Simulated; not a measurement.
# Ga_i (6-fold void) (+3) in a 72-atom cell of AlGaN2 (P3m1), part 2 of 2

One charge state (+3) of a self-interstitial in AlGaN2 (P3m1), run in a cell of 72 host atoms with 1 Ga put in.

Plane-wave PAW DFT, PBEsol; relaxation and single points of a defect supercell at fixed charge in a uniform background.

So far: The structure; Relaxing the atoms, PBEsol.

## (3) Single point on the relaxed structure

Level of this step: plane-wave PAW DFT, PBEsol; single point of a charged defect supercell on the structure relaxed with PBEsol.

The relaxed structure is kept and the sampling changed to a 2×2×2 shifted mesh. This run also reports how far each state near the gap is spread.

The sampling is now a 2×2×2 shifted mesh.

File qp3.point/input.yaml:

```yaml
crystal:
  checkpoint: "../qp3.relax.run"
  host: checkpoint
total_charge: 3
basis:
  ecutwfc: 420
  xc_grid: 2
hamiltonian:
  xc: pbesol
kpoints:
  mp_grid: { grid: [2, 2, 2], shift: [0.5, 0.5, 0.5] }
scf:
  occupations: { method: fermi_dirac, width: 0.01 }
  max_iter: 80
output:
  forces: true
  eigenvalues: true
  charged_corrections:
    epsilon: [5.11, 5.11, 5.28]
    static_epsilon: [9.11, 9.11, 10.27]
    defect_position: [0.111111, 0.222222, 0.152244]
  eigenstates: { localisation: true }
  populations: true
  band_densities: [{ bands: [v1, v1] }, { bands: [c1, c1] }]
  write_density: true
  write_potential: true
  volumetric_format: npy
checkpoint:
  read: "../qp3.relax.run"
  write: "../qp3.point.run"
  compress: false
  write_wavefunctions: false
  write_every: 100000
```

The run is started by

```bash
dft run input.yaml --threads 4 --pin off --max-ram 7536MiB --backend cpu --events-out ev --progress --plain --runs-dir out
```

Numbers of over 12 decimals in the logs are rounded to 6 here.

The log of the run:

```text
[...]
crystal.checkpoint: the structure is that of <dir>, a `relax` run, at its step 8: its result, under pbesol at a charge of 3 e; 73 atoms read, 0 with a starting moment; crystal.structure_sha256 for this input is
[...]
Crystal: 73 atoms, lattice volume = 786.622 Å³
Basis set: ecut = 420 eV, 15335 PW (Γ), exchange–correlation on 128×128×144 points (8 copies of the dense FFT grid, shifted against one another)
Bands: 312, of which v1, the nominal top of the filled ones, is band 239 counted from 1 (238 counted from 0)
Symmetry: 1 space group operations
[...]
k-points: 4 of 8 (time reversal used)
[...]
Stability of the state it starts from, as read at its close in the unpolarized treatment: not read negative (Ritz values of 1 − χ₀K, real part plus size of imaginary part, from 1.1 to 1.4, by its mixing steps under no symmetry)
[...]
iter 1 solved again at ethr=6.38e-6 eV; its pass at ethr=3.10e-3 eV (dr2=3.05e-2 eV) is discarded
[...]
SCF iter   7: F=-94286.351315 eV  HF=-94286.351315 eV  |F-HF|=2.87e-9  |Δ(HF+E_count)|=   3.76e-8  Δρ=1.08e-6  dr2=1.06e-8  ethr=2.09e-11  ⟨swp⟩=12.0  Hψ=7392  notcnv=0
SCF 1 converged in 7 iterations: F = -94286.351315 eV  dr2 = 1.06e-8
[...]
SCF converged after 7 iterations
Free energy (F): -94286.351315 eV
[...]
Internal energy: -94286.351315 eV  (E = F + TS)
E sigma→0 (E₀):  -94286.351315 eV
Fermi energy:    10.005995 eV
[...]
--- Forces (eV/Å), atoms counted from 1 ---
  atom   1  Al     0.03153241    -0.02020431     0.00678864
  atom   2  Ga     0.00778920    -0.00028398     0.02165710
  atom   3  N     -0.07194071     0.03944096    -0.01015038
  atom   4  N      0.01444772     0.01009100     0.02065018
  [... 5 atoms left out ...]
  atom  10  Ga     0.00677039    -0.01502687     0.01281775
  atom  11  N     -0.03525166    -0.01722498    -0.02081238
  atom  12  N      0.02656693    -0.01775792    -0.01541639
  [... 23 atoms left out ...]
  atom  36  N     -0.00419375    -0.02147645     0.02053136
  [... 13 atoms left out ...]
  atom  50  Ga     0.01494512     0.00262666     0.01613874
  atom  51  N     -0.00287054     0.03701397    -0.02036429
  [... 21 atoms left out ...]
  atom  73  Ga    -0.01419798     0.01228821    -0.01576451
  max |Σ_I F_I| component: 1.26e-4 eV/Å
[...]
F Makov-Payne    = n/a  (the rows are of the electrons' constant alone; dft place-levels tells what screens the charge)
[...]
--- Band table (eV) ---
[...]
[... further k-points left out ...]
--- Löwdin populations: 73 sites ---
  site symbol       q [e]
     0     Al      1.8775
     1     Ga     12.2297
     2      N      5.8349
     3      N      5.7350
  [... 5 atoms left out ...]
     9     Ga     12.2298
    10      N      5.8347
    11      N      5.7361
  [... 23 atoms left out ...]
    35      N      5.7350
  [... 13 atoms left out ...]
    49     Ga     12.2298
    50      N      5.8346
  [... 21 atoms left out ...]
    72     Ga     12.2633
  spilling = 0.003826 (of n_electrons = 478.000000)
--- Band densities, each state counted as filled ---
  window                                       electrons  max residual (eV)  cut levels
  bands: [v1, v1]                               2.000000             2.5e-9           0
  bands: [c1, c1]                               2.000000             7.8e-5           0
```

Elapsed: 95 s, on 4 threads of Arm Neoverse V1, shared host; peak memory 4.4 GiB; 5.9 min of CPU time.

Under PBEsol at a 2×2×2 shifted mesh the largest force component on this structure is 0.07 eV/Å.

States next to the filling edge at the first k-point, on the run's own zero (eigenstates.tsv). The participation number counts the atoms that a state is spread over, of 73; bands count from 0.

| spin | band | energy (eV) | occupation | participation | largest share on | share |
| --- | --- | --- | --- | --- | --- | --- |
| both | 233 | 8.086 | 2.00 | 31.4 | N68 | 0.08 |
| both | 234 | 8.151 | 2.00 | 37.9 | N48 | 0.06 |
| both | 235 | 8.207 | 2.00 | 35.1 | N8 | 0.06 |
| both | 236 | 8.257 | 2.00 | 35.2 | N32 | 0.07 |
| both | 237 | 8.377 | 2.00 | 34.9 | N24 | 0.07 |
| both | 238 | 8.507 | 2.00 | 23.5 | N72 | 0.09 |
| both | 239 | 11.491 | 0.00 | 8.2 | Ga73 | 0.30 |
| both | 240 | 12.779 | 0.00 | 48.2 | Ga2 | 0.05 |
| both | 241 | 13.015 | 0.00 | 54.3 | Ga50 | 0.04 |
| both | 242 | 13.138 | 0.00 | 50.9 | Ga2 | 0.04 |
| both | 243 | 13.370 | 0.00 | 46.6 | Ga50 | 0.06 |

Under PBEsol at the first k-point of a 2×2×2 shifted mesh, the highest filled state is spread over 24 of 73 atoms, and the lowest empty one, 2.98 eV above it, is spread over 8 of 73 atoms.

Valence electrons by atom (Löwdin), nearest atoms first, with the excess over far atoms of the same element, which can also hold differences between inequivalent host sites (the log counts sites from 0):

```
atom  distance from the centre (Å)  electrons  excess
Ga73                          0.09     12.263   0.029
 N11                          1.99      5.835  -0.005
 N51                          1.99      5.835  -0.006
  N3                          2.00      5.835  -0.005
Ga10                          2.34     12.230  -0.004
Ga50                          2.34     12.230  -0.004
 Ga2                          2.35     12.230  -0.004
 N36                          2.42      5.735  -0.105
```

Smooth density of the highest filled band in the ac plane at fractional y = 0.222, through the centre, with atoms of Ga within 0.45 Å of it.

Ten steps, logarithmic in the rise over the least value, from '_' (0.00 × 1e-2 Å⁻³) to '@' (2.29 × 1e-2 Å⁻³), each cell a mean:
```
____________....__________..........__________......
::..______::------::..____..--====--::..____..::----
++--..__..==++**++==::____--++####**==::____--++****
**==::__--++##%%##++--....==##@@@@%%**--....==##%%%%
##++::__--**%%@@%%**--....++%%@@@@%%**--__::++##@@%%
**==..__::++######++--....==##%%%%##++::__..==**####
==::..__..--==++==--..____::==++**++--..____::==++++
..________....::....________..::::::..________..::::
..__________________________....::::..____________..
::..______..------::______..--++++==::______..::--==
==..____..--==++++--..__..--++**##**--..__..::==++++
--..____..--==++==--..__..::==****++--____..--==++++
::______....::--::..______..::------..____..::::----
______________________________......________________
..____________....__________..::::::..__________....
::..______..::::::..______..::======::________..::--
::..______::::::::..______..--======::______..::::--
..________..::....________..::----::..________......
____________________________........________________
____....____________________________________________
____::--..____....____________..::..______________..
..________..::::::..________::--==--..________..::::
::..______..::--::..______..--++++==::______..::----
..________....::..________..::====--..______....::::
```
Columns run along a (9.4 Å), rows up along c (10.2 Å). Atoms in or near the plane, at fractional coordinates: Ga at (0.11, 0.14).

Smooth density of the lowest empty band in the ac plane at fractional y = 0.222, through the centre, with atoms of Ga within 0.45 Å of it.

Ten even steps from '_' (-0.26 Å⁻³) to '@' (0.26 Å⁻³), each cell a mean:
```
================++++++++++============++++++++++++==
==============++++++++++++============++++++++++++==
==================++++++==================++++++====
====================================================
====================================================
====================================================
====================================================
====================================================
====================================================
====================================================
====================================================
====================================================
================++++++++================++++++++====
================++++++++++==============++++++++++==
++========++++====++++++++============++++++++++==++
++==++++++++++++++==++++++==============++++++==++++
++++++++++++++++++============================++++++
++**####**++++++++++==========================++++++
**%%@@@@@@##++++================================++++
**%%++==%%##++++================================++++
++**::__****++++++++==========================++++++
++++++++++++++++++++==========================++++++
++++++++++++++++++============================++++++
++========++++++==++++++++==============++++++++==++
```
Columns run along a (9.4 Å), rows up along c (10.2 Å). Atoms in or near the plane, at fractional coordinates: Ga at (0.11, 0.14).

Electrostatic potential energy in the ac plane at fractional y = 0.222, through the centre, with atoms of Ga within 0.45 Å of it. With pseudopotentials it is smooth inside the atoms' cores, unlike the true potential.

Values in eV, 13 rows by 16 columns, each cell a mean:
```
 9 11 11  9  5  6 10 11 10  5  6 10 11 10  6  5
12 13 13 12 10 11 12 13 12 11 11 12 13 12 11 10
10 13 12  9  4  8 12 13 10  4  5 11 13 12  7  5
 9 12 11  8  2  6 11 12  9  3  4 10 12 11  5  2
12 13 13 11 10 11 12 13 12 11 11 12 13 12 11 10
10 13 13 10  6  9 12 13 11  7  7 12 13 12  8  6
 8 11 11  7  1  5 11 12  9  2  3  9 12 10  5  2
11 12 12 11  9 10 12 12 11  9  9 11 12 12 10  9
11 12 12 10  6  8 11 13 12  9  9 12 13 11  8  7
 7  6  6  7  3  5 10 11  9  1  2 10 11 10  4  4
 1 -2 -2  1  9 10 12 12 10  7  7 11 12 11 10  8
 1 -2 -2  1  9 11 13 13 12 10 10 12 13 13 11  8
 7  5  5  7  4  7 11 12 10  3  4 10 12 10  6  4
```
Columns run along a (9.4 Å; values clipped at the 3rd and 97th percentile), rows up along c (10.2 Å). Atoms in or near the plane, at fractional coordinates: Ga at (0.11, 0.14).

From the caveats of place-levels on the PBEsol run of this state at a 2×2×2 shifted mesh, each cut to its opening words:

- charge +3: it parts from the run at its places by a charge that spreads by about 2.1 Å along one vector (1.4 Å or more is wide), by its potential at epsilon [5.11, 5.11, [...]
- charge +3: its alignment with the host at atomic sites is doubtful: the mean over the far sites moves by -0.0579 eV from their farther parts to their nearer, more than [...]
- charge +3: its displacements don't fall off away from the defect: farther atoms stand 0.046 Å off the host's places

## (4) Summary of results

```json
{"charge": "+3", "total moment": "none, the run has no spin polarisation", "energy gained in the first finished relaxation of this state as set up": "7.91 eV, from the start as set up", "largest displacement from the places given at the start": "0.31 Å", "neighbours of Ga73": "N 1.95, N 1.95, N 1.95, Ga 2.38, Ga 2.39, Ga 2.39 Å", "highest filled state at the first k-point": "spread over 24 of 73 atoms", "lowest empty state at the first k-point": "2.98 eV above it, spread over 8 of 73 atoms"}
```

**Reading.** At charge +3 the cell relaxes by 7.91 eV from its start (a figure that depends in part on that start) in its first finished relaxation; after the last one (PBEsol) atoms stand up to 0.31 Å from the places given at the start; at the first k-point the highest filled state is spread over 24 of 73 atoms and the lowest empty one lies 2.98 eV above it. place-levels (PBEsol) holds charge +3 at 0 μB, and puts (+3/+2) at 1.15 eV above the valence top, with a gap of 2.82 eV. The energy fell by 7.909 eV from the randomly displaced start; against the sites as typed, Ga2 ends farthest off, by 0.31 Å, once the mean shift is taken out. Against a neutral run at the same places, place-levels reads the difference in charge as wide (2.07 Å where it is widest against the cell, wide from 1.42 Å); the carrier so read can be that of either run. What this leaves open: PBEsol makes the gap too small and tends to spread out bound carriers.

[Logs are printed without paths, hosts, clocks, repeated set-up lines and the standing remarks that a program may print on its own settings, such as how far it seeks lower states.]

[Hosts, paths, dates, database ids (printed as entryN), source tags and the programs' standing remarks are cut or masked in the printed files.]

[A defect's name tells the site on which it was built; relaxed atoms can leave that site.]

[For some hosts the program warned that the k-mesh of the response run may be too coarse for force constants and the static dielectric constant; such warnings are not shown here.]
